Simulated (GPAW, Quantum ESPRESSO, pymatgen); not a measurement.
# V: relaxed cells against the measured structure

A determination of V (Journal of the Electrochemical Society 107 69 1960; from the Crystallography Open Database) has the symmetry Im-3m by its coordinates and, in the standard setting, a = 3.0241 Å, at 298.15 K. Of 7 other database entries left by a screen for date, conditions and known doubts (one for each paper, copies merged, outliers from papers on other subjects dropped), 7 agree within 0.3 % on the edges; their volumes differ by -0.7 to +0.4 %. The database also has entries of this formula in Fm-3m, which weren't examined. The runs start from another database entry of the same phase, not among these (a = 3.0259 Å). The calculations give a static lattice, without the thermal and zero-point expansion that the measured cell holds, so a cell somewhat smaller than measured can be the better one. How near does each level of theory come, and at what cost?

Method: plane-wave DFT, scalar-relativistic, without spin-orbit coupling; levels PBE, PBEsol, LDA, rVV10, rev-vdW-DF2 and PBE-D3(BJ), program as each step says, in Quantum ESPRESSO 7.5.

## 1. Starting point

The structure is cubic, space group Im-3m (No. 229). The conventional cell has a = 3.026 Å, b = 3.026 Å, c = 3.026 Å, α = 90.00°, β = 90.00°, γ = 90.00°. Nearest to V lie 8 V at 2.62 Å.

As a file:

```cif
data_structure
_symmetry_space_group_name_H-M 'Im-3m'
_symmetry_Int_Tables_number 229
_cell_length_a 3.0259
_cell_length_b 3.0259
_cell_length_c 3.0259
_cell_angle_alpha 90.000
_cell_angle_beta 90.000
_cell_angle_gamma 90.000
_cell_volume 27.71
loop_
_atom_site_label
_atom_site_type_symbol
_atom_site_symmetry_multiplicity
_atom_site_Wyckoff_symbol
_atom_site_fract_x
_atom_site_fract_y
_atom_site_fract_z
_atom_site_occupancy
V1 V 2 a 0.00000 0.00000 0.00000 1
```

## 2. PBE, the base run (Quantum ESPRESSO, GBRV 1.5 ultrasoft)

PBE is the base level; it sets the cell against which the other runs are read. The cutoff is 544 eV.

pw.in

```
&control
  calculation = 'vc-relax'
  pseudo_dir = './'
  outdir = './tmp'
  disk_io = 'none'
  tstress = .true.
  tprnfor = .true.
  forc_conv_thr = 3.89e-04
  etot_conv_thr = 1.0e-4
  nstep = 60
/
&system
  ibrav = 0
  nat = 1
  ntyp = 1
  ecutwfc = 40
  ecutrho = 240
  occupations = 'smearing'
  smearing = 'fd'
  degauss = 0.00367
/
&electrons
  conv_thr = 5.0e-09
  mixing_beta = 0.4
  electron_maxstep = 120
/
&ions
/
&cell
  press_conv_thr = 0.15
/
ATOMIC_SPECIES
  V 50.941 v_pbe_v1.4.uspp.F.UPF
CELL_PARAMETERS angstrom
  -1.51294500 1.51294500 1.51294500
  1.51294500 -1.51294500 1.51294500
  1.51294500 1.51294500 -1.51294500
ATOMIC_POSITIONS crystal
  V 0.00000000 0.00000000 0.00000000
K_POINTS automatic
  15 15 15 0 0 0
```

Started as:

```sh
OMP_NUM_THREADS=1 mpirun -n 4 pw.x -nk 4 -in pw.in > pw.x.log
```

Log:

```text
Program PWSCF v.7.5 starts

     This program is part of the open-source Quantum ESPRESSO suite
     for quantum simulation of materials; please cite
         "P. Giannozzi et al., J. Phys.:Condens. Matter 21 395502 (2009);
         "P. Giannozzi et al., J. Phys.:Condens. Matter 29 465901 (2017);
         "P. Giannozzi et al., J. Chem. Phys. 152 154105 (2020);
          URL
     in publications or presentations arising from this work. More details at

     Parallel version (MPI & OpenMP), running on       4 processor cores
     Number of MPI processes:                 4
     Threads/MPI process:                     1

     MPI processes distributed on     1 nodes
     120574 MiB available memory on the printing compute node when the environment starts

     Current dimensions of program PWSCF are:
     Max number of different atomic species (ntypx) = 10
     Max number of k-points (npk) =  40000
     Max angular momentum in pseudopotentials (lmaxx) =  4
     Message from routine setup:
     using ibrav=0 with symmetry is DISCOURAGED, use correct ibrav instead

     K-points division:     npool     =       4
     Subspace diagonalization in iterative solution of the eigenvalue problem:
     a serial algorithm will be used

     G-vector sticks info
     --------------------
     sticks:   dense  smooth     PW     G-vecs:    dense   smooth      PW
     Sum         449     291     99                 5895     3151     675

     Using Slab Decomposition

     bravais-lattice index     =            0
     lattice parameter (alat)  =       4.9520  a.u.
     unit-cell volume          =      93.4816 (a.u.)^3
     number of atoms/cell      =            1
     number of atomic types    =            1
     number of electrons       =        13.00
     number of Kohn-Sham states=           11
     kinetic-energy cutoff     =      40.0000  Ry
     charge density cutoff     =     240.0000  Ry
     scf convergence threshold =      5.0E-09
     mixing beta               =       0.4000
     number of iterations used =            8  plain     mixing
     energy convergence thresh.=      1.0E-04
     force convergence thresh. =      3.9E-04
     press convergence thresh. =      1.5E-01
     Exchange-correlation=  SLA  PW   PBX  PBC
                           (   1   4   3   4   0   0   0)
     nstep                     =           60

     celldm(1)=   4.952023  celldm(2)=   0.000000  celldm(3)=   0.000000
     celldm(4)=   0.000000  celldm(5)=   0.000000  celldm(6)=   0.000000

     crystal axes: (cart. coord. in units of alat)
               a(1) = (  -0.577350   0.577350   0.577350 )
               a(2) = (   0.577350  -0.577350   0.577350 )
               a(3) = (   0.577350   0.577350  -0.577350 )

     reciprocal axes: (cart. coord. in units 2 pi/alat)
               b(1) = ( -0.000000  0.866025  0.866025 )
               b(2) = (  0.866025 -0.000000  0.866025 )
               b(3) = (  0.866025  0.866025  0.000000 )

     PseudoPot. # 1 for V  read from file:
     ./v_pbe_v1.4.uspp.F.UPF
     Pseudo is Ultrasoft + core correction, Zval = 13.0
     Generated by new atomic code, or converted to UPF format
     Using radial grid of  853 points,  6 beta functions with:
                l(1) =   0
                l(2) =   0
                l(3) =   1
                l(4) =   1
                l(5) =   2
                l(6) =   2
     Q(r) pseudized with  8 coefficients,  rinner =    1.100   1.100   1.100
                                                       1.100   1.100

     atomic species   valence    mass     pseudopotential
     V                13.00    50.94100     V ( 1.00)

     48 Sym. Ops., with inversion, found

   Cartesian axes

     site n.     atom                  positions (alat units)
         1        V      tau(   1) = (   0.0000000   0.0000000   0.0000000  )

     number of k points=   120  Fermi-Dirac smearing, width (Ry)=  0.0037
     [... k-point list left out ...]

     Dense  grid:     5895 G-vectors     FFT dimensions: (  25,  25,  25)

     Smooth grid:     3151 G-vectors     FFT dimensions: (  20,  20,  20)

     Estimated max dynamical RAM per process >      12.73 MB

     Estimated total dynamical RAM >      46.60 MB

     Check: negative core charge=   -0.000010

     Initial potential from superposition of free atoms

     starting charge      12.9988, renormalised to      13.0000

     negative rho (up, down):  1.309E-03 0.000E+00
     Starting wfcs are   10 randomized atomic wfcs +    1 random wfcs

     total cpu time spent up to now is        1.4 secs

     per-process dynamical memory:    13.0 Mb

     Self-consistent Calculation

     iteration #  1     ecut=    40.00 Ry     beta= 0.40
     Davidson diagonalization with overlap
     ethr =  1.00E-02,  avg # of iterations =  3.0

     Threshold (ethr) on eigenvalues was too large:
     Diagonalizing with lowered threshold

     Davidson diagonalization with overlap
     ethr =  5.73E-04,  avg # of iterations =  1.0

     negative rho (up, down):  1.532E-03 0.000E+00

     total cpu time spent up to now is        1.9 secs

     total energy              =    -145.05589343 Ry
     estimated scf accuracy    <       0.07776996 Ry

     iteration #  2     ecut=    40.00 Ry     beta= 0.40
[...]
Using Slab Decomposition

     bravais-lattice index     =            0
     lattice parameter (alat)  =       4.9520  a.u.
     unit-cell volume          =      90.6569 (a.u.)^3
     number of atoms/cell      =            1
     number of atomic types    =            1
     number of electrons       =        13.00
     number of Kohn-Sham states=           11
     kinetic-energy cutoff     =      40.0000  Ry
     charge density cutoff     =     240.0000  Ry
     scf convergence threshold =      5.0E-11
     mixing beta               =       0.4000
     number of iterations used =            8  plain     mixing
     press convergence thresh. =      1.5E-01
     Exchange-correlation=  SLA  PW   PBX  PBC
                           (   1   4   3   4   0   0   0)

     celldm(1)=   4.952023  celldm(2)=   0.000000  celldm(3)=   0.000000
     celldm(4)=   0.000000  celldm(5)=   0.000000  celldm(6)=   0.000000

     crystal axes: (cart. coord. in units of alat)
               a(1) = (  -0.571476   0.571476   0.571476 )
               a(2) = (   0.571476  -0.571476   0.571476 )
               a(3) = (   0.571476   0.571476  -0.571476 )

     reciprocal axes: (cart. coord. in units 2 pi/alat)
               b(1) = ( -0.000000  0.874928  0.874928 )
               b(2) = (  0.874928 -0.000000  0.874928 )
               b(3) = (  0.874928  0.874928  0.000000 )

     PseudoPot. # 1 for V  read from file:
     ./v_pbe_v1.4.uspp.F.UPF
     Pseudo is Ultrasoft + core correction, Zval = 13.0
     Generated by new atomic code, or converted to UPF format
     Using radial grid of  853 points,  6 beta functions with:
                l(1) =   0
                l(2) =   0
                l(3) =   1
                l(4) =   1
                l(5) =   2
                l(6) =   2
     Q(r) pseudized with  8 coefficients,  rinner =    1.100   1.100   1.100
                                                       1.100   1.100

     atomic species   valence    mass     pseudopotential
     V                13.00    50.94100     V ( 1.00)

     48 Sym. Ops., with inversion, found

   Cartesian axes

     site n.     atom                  positions (alat units)
         1        V      tau(   1) = (   0.0000000   0.0000000   0.0000000  )

     number of k points=   120  Fermi-Dirac smearing, width (Ry)=  0.0037
     [... k-point list left out ...]

     Dense  grid:     5721 G-vectors     FFT dimensions: (  25,  25,  25)

     Smooth grid:     3055 G-vectors     FFT dimensions: (  20,  20,  20)

     Estimated max dynamical RAM per process >      12.50 MB

     Estimated total dynamical RAM >      45.82 MB

     Check: negative core charge=   -0.000010

     Initial potential from superposition of free atoms

     starting charge      12.9988, renormalised to      13.0000

[...]
Starting wfcs are   10 randomized atomic wfcs +    1 random wfcs

[...]
per-process dynamical memory:    18.5 Mb

     Self-consistent Calculation

[...]
total energy              =    -145.07529724 Ry
[...]
iteration #  5     ecut=    40.00 Ry     beta= 0.40
     Davidson diagonalization with overlap
     ethr =  3.41E-07,  avg # of iterations =  2.0

[...]
total cpu time spent up to now is        9.4 secs

     total energy              =    -145.07531061 Ry
     estimated scf accuracy    <       0.00000727 Ry

     iteration #  6     ecut=    40.00 Ry     beta= 0.40
     Davidson diagonalization with overlap
     ethr =  5.59E-08,  avg # of iterations =  1.9

[...]
total cpu time spent up to now is        9.7 secs

     total energy              =    -145.07531232 Ry
     estimated scf accuracy    <       0.00000012 Ry

     iteration #  7     ecut=    40.00 Ry     beta= 0.40
     Davidson diagonalization with overlap
     ethr =  9.26E-10,  avg # of iterations =  2.0

     negative rho (up, down):  1.563E-03 0.000E+00

     total cpu time spent up to now is        9.9 secs

     total energy              =    -145.07531235 Ry
     estimated scf accuracy    <          3.2E-10 Ry

     iteration #  8     ecut=    40.00 Ry     beta= 0.40
     Davidson diagonalization with overlap
     ethr =  2.49E-12,  avg # of iterations =  1.9

     negative rho (up, down):  1.563E-03 0.000E+00

     total cpu time spent up to now is       10.2 secs

     total energy              =    -145.07531235 Ry
     estimated scf accuracy    <          2.1E-10 Ry

     iteration #  9     ecut=    40.00 Ry     beta= 0.40
     Davidson diagonalization with overlap
     ethr =  1.59E-12,  avg # of iterations =  2.0

     negative rho (up, down):  1.563E-03 0.000E+00

     total cpu time spent up to now is       10.4 secs

     End of self-consistent calculation
     [... eigenvalues left out ...]
     the Fermi energy is    16.6576 ev

!    total energy              =    -145.07531235 Ry
     estimated scf accuracy    <          1.4E-11 Ry
     smearing contrib. (-TS)   =      -0.00092486 Ry
     internal energy E=F+TS    =    -145.07438749 Ry

     The total energy is F=E-TS. E is the sum of the following terms:
     one-electron contribution =     -45.95280624 Ry
     hartree contribution      =      29.18831254 Ry
     xc contribution           =     -19.64575118 Ry
     ewald contribution        =    -108.66414261 Ry

     convergence has been achieved in   9 iterations

     negative rho (up, down):  1.563E-03 0.000E+00

     Forces acting on atoms (cartesian axes, Ry/au):

     atom    1 type  1   force =     0.00000000    0.00000000    0.00000000

     Total force =     0.000000     Total SCF correction =     0.000000

     Computing stress (Cartesian axis) and pressure

     negative rho (up, down):  1.563E-03 0.000E+00
          total   stress  (Ry/bohr**3)                   (kbar)     P=       -0.06
  -0.00000043   0.00000000   0.00000000           -0.06        0.00        0.00
   0.00000000  -0.00000043   0.00000000            0.00       -0.06        0.00
   0.00000000   0.00000000  -0.00000043            0.00        0.00       -0.06

     Message from routine punch:
     Nothing written, as per user request (disk_io='none')

     [... timings left out ...]
=------------------------------------------------------------------------------=
   JOB DONE.
=------------------------------------------------------------------------------=
```

Elapsed: 12 s, on 4 MPI ranks of Intel Xeon at 2.50GHz (Skylake/Cascade Lake), shared host; peak memory 0.24 GiB; 45 s of CPU time.

Relaxation path:

```
step  energy less that of the first step (eV)  largest force (eV/Å)  volume (Å³)
   1                                   0.0000                0.0000        13.85
   2                                  -0.0070                0.0000        13.49
   3                                  -0.0071                0.0000        13.43
   4                                  -0.0071                0.0000        13.43
   5                                  -0.0070                0.0000        13.43
```

```
conventional cell, symmetrised  before  after  change
                         a (Å)   3.026  2.995  -1.0 %
                         b (Å)   3.026  2.995  -1.0 %
                         c (Å)   3.026  2.995  -1.0 %
              volume (Å³/atom)   13.85  13.43  -3.0 %
```

The relaxed structure:

```
V
1.0
    -1.49755    1.49755    1.49755
     1.49755   -1.49755    1.49755
     1.49755    1.49755   -1.49755
V
1
Direct
  0.00000 0.00000 0.00000
```

Quantum ESPRESSO ends a cell relaxation with one calculation on a basis chosen anew, whose energy isn't comparable with those of the walk. The program keeps the symmetry of the start, so no distortion to lower symmetry was tested.

Conventional cell: a = 2.9951 Å (-0.96 %); volume 13.434 Å³ an atom.

PBE: volume error -2.8 %.

## 3. PBEsol

PBEsol was built with lattice constants of solids in mind.

pw.in: that of step 2 with these lines changed.

```diff
@@ -32,3 +32,3 @@
 ATOMIC_SPECIES
-  V 50.941 v_pbe_v1.4.uspp.F.UPF
+  V 50.941 v_pbesol_v1.4.uspp.F.UPF
 CELL_PARAMETERS angstrom
```

Log:

```text
[banner, memory and clock lines left out]
Program PWSCF v.7.5 starts

          URL

     Message from routine setup:
     using ibrav=0 with symmetry is DISCOURAGED, use correct ibrav instead

     G-vector sticks info

     bravais-lattice index     =            0
     lattice parameter (alat)  =       4.9520  a.u.
     unit-cell volume          =      93.4816 (a.u.)^3
     number of atoms/cell      =            1
[...]
Computing stress (Cartesian axis) and pressure

     negative rho (up, down):  1.542E-03 0.000E+00
          total   stress  (Ry/bohr**3)                   (kbar)     P=        0.34
[...]
0.00000000   0.00000233   0.00000000            0.00        0.34        0.00
   0.00000000   0.00000000   0.00000233            0.00        0.00        0.34

     Message from routine punch:
     Nothing written, as per user request (disk_io='none')

     [... timings left out ...]
[key lines of the parts left out:]
!    total energy              =    -144.98296008 Ry
the Fermi energy is    17.2662 ev
convergence has been achieved in   9 iterations
```

The job ended after 12 s (4 MPI ranks; peak memory 0.24 GiB; 47 s of CPU time).

Conventional cell: a = 2.9570 Å (-2.22 %); volume 12.928 Å³ an atom.

PBEsol: volume error -6.5 %, against -2.8 % for PBE; the edges move by 1.27 % at most.

## 4. LDA

The local density approximation comes next; it usually gives cells that are too small.

pw.in: that of step 3 with these lines changed.

```diff
@@ -32,3 +32,3 @@
 ATOMIC_SPECIES
-  V 50.941 v_pbesol_v1.4.uspp.F.UPF
+  V 50.941 v_lda_v1.4.uspp.F.UPF
 CELL_PARAMETERS angstrom
```

Log:

```text
[banner, memory and clock lines left out]
Program PWSCF v.7.5 starts

          URL

     Message from routine setup:
     using ibrav=0 with symmetry is DISCOURAGED, use correct ibrav instead

     G-vector sticks info

     bravais-lattice index     =            0
     lattice parameter (alat)  =       4.9520  a.u.
     unit-cell volume          =      93.4816 (a.u.)^3
     number of atoms/cell      =            1
[...]
Computing stress (Cartesian axis) and pressure

     negative rho (up, down):  1.243E-03 0.000E+00
          total   stress  (Ry/bohr**3)                   (kbar)     P=        0.27
[...]
-0.00000000   0.00000186  -0.00000000           -0.00        0.27       -0.00
  -0.00000000  -0.00000000   0.00000186           -0.00       -0.00        0.27

     Message from routine punch:
     Nothing written, as per user request (disk_io='none')

     [... timings left out ...]
[key lines of the parts left out:]
!    total energy              =    -145.08159107 Ry
the Fermi energy is    17.7026 ev
convergence has been achieved in  10 iterations
```

The job ended after 12 s (4 MPI ranks; peak memory 0.24 GiB).

Conventional cell: a = 2.9263 Å (-3.23 %); volume 12.530 Å³ an atom.

LDA: volume error -9.4 %, against -2.8 % for PBE; the edges move by 2.30 % at most.

## 5. PBE, fixed cell

Holding the starting cell shows how hard the functional pushes on it.

pw.in: that of step 4 with these lines changed.

```diff
@@ -1,3 +1,3 @@
 &control
-  calculation = 'vc-relax'
+  calculation = 'relax'
   pseudo_dir = './'
@@ -28,7 +28,4 @@
 /
-&cell
-  press_conv_thr = 0.15
-/
 ATOMIC_SPECIES
-  V 50.941 v_lda_v1.4.uspp.F.UPF
+  V 50.941 v_pbe_v1.4.uspp.F.UPF
 CELL_PARAMETERS angstrom
```

Log:

```text
[banner, memory and clock lines left out]
Program PWSCF v.7.5 starts

          URL

     Message from routine setup:
     using ibrav=0 with symmetry is DISCOURAGED, use correct ibrav instead

     G-vector sticks info

     bravais-lattice index     =            0
     lattice parameter (alat)  =       4.9520  a.u.
     unit-cell volume          =      93.4816 (a.u.)^3
     number of atoms/cell      =            1
[...]
Gradient error          =      0.0E+00 Ry/Bohr

     bfgs converged in   1 scf cycles and   0 bfgs steps
     (criteria: energy <  1.0E-04 Ry, force <  3.9E-04 Ry/Bohr)

     End of BFGS Geometry Optimization

     Final energy             =    -145.0747964602 Ry
Begin final coordinates

ATOMIC_POSITIONS (crystal)
V                0.0000000000        0.0000000000        0.0000000000
End final coordinates

     Message from routine punch:
     Nothing written, as per user request (disk_io='none')

     [... timings left out ...]
[key lines of the parts left out:]
!    total energy              =    -145.07479646 Ry
the Fermi energy is    16.0707 ev
convergence has been achieved in   7 iterations
```

It took 4.4 s on 4 MPI ranks; peak memory 0.23 GiB; 15 s of CPU time.

Fixed cell: the pressure is -5.2 GPa, so this level wants a smaller cell.

[end of part 1 of 2]

[Logs are printed without paths, hosts, clocks, repeated set-up lines and the standing remarks that a program may print on its own settings, such as how far it seeks lower states.]

[Hosts, paths, dates, database ids (printed as entryN), source tags and the programs' standing remarks are cut or masked in the printed files.]

[Quantum ESPRESSO's closing line is left out.]
